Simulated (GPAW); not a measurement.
NbInO4 (P2/c), treated twice.

```
Nb In O
1.0
     4.83550    0.00000    0.00000
     0.00000    5.77090    0.00000
    -0.10144    0.00000    5.14300
Nb In O
2 2 8
Direct
  0.00000 0.17790 0.25000
  0.00000 0.82210 0.75000
  0.50000 0.68250 0.25000
  0.50000 0.31750 0.75000
  0.26000 0.61800 0.90100
  0.74000 0.61800 0.59900
  0.74000 0.38200 0.09900
  0.26000 0.38200 0.40100
  0.21700 0.89800 0.43800
  0.78300 0.89800 0.06200
  0.78300 0.10200 0.56200
  0.21700 0.10200 0.93800
```

The cell and positions come from the Crystallography Open Database and are kept as given unless a step says otherwise.

The first (GPAW, G0W0 on LDA, PAW, 4×2×4 mesh, 115 bands, screening to 50 eV, Godby-Needs plasmon pole) moved the gap on the mesh from 3.24 eV to 5.31 eV.

Q: What gap does the second give (GPAW, G0W0 on LDA, PAW, 4×2×4 mesh, 115 bands, screening to 50 eV, multipole)?

5.26 eV, that is −0.04 eV from the first. These two treatments agree here; that need not hold for other pole counts or grids.

These stock PAW sets were not made for GW.

The 4×2×4 mesh is coarse for this cell, which bears on the long-range parts of exchange and screening.

Measured cost of this study's runs, whether or not they are used above (GPAW, LDA, NbInO4, 12 atoms, k-mesh 4×2×4, cutoff 600 eV), all on 4 MPI ranks of Arm Neoverse V1, shared host:

| run | bands | screening cutoff | frequencies | wall time |
| --- | --- | --- | --- | --- |
| states at fixed density | 125 | – | – | 2.1 min |
| G0W0 | 115 | 50 eV | plasmon pole | 4.3 min |
| G0W0 | 115 | 50 eV | – | 4.9 min |

Each time is that of one step. Some steps read the files of earlier runs, which need not all be listed here.

[Paths, hosts, dates, memory and timing lines, banners, echoed tables and standing remarks are left out of the program output.]

[Logs are printed without paths, hosts, clocks, repeated set-up lines and the standing remarks that a program may print on its own settings, such as how far it seeks lower states.]

[Runs of the session that timed out or met a known fault of the program may be left out.]

[Hosts, paths, dates, database ids (printed as entryN), source tags and the programs' standing remarks are cut or masked in the printed files.]
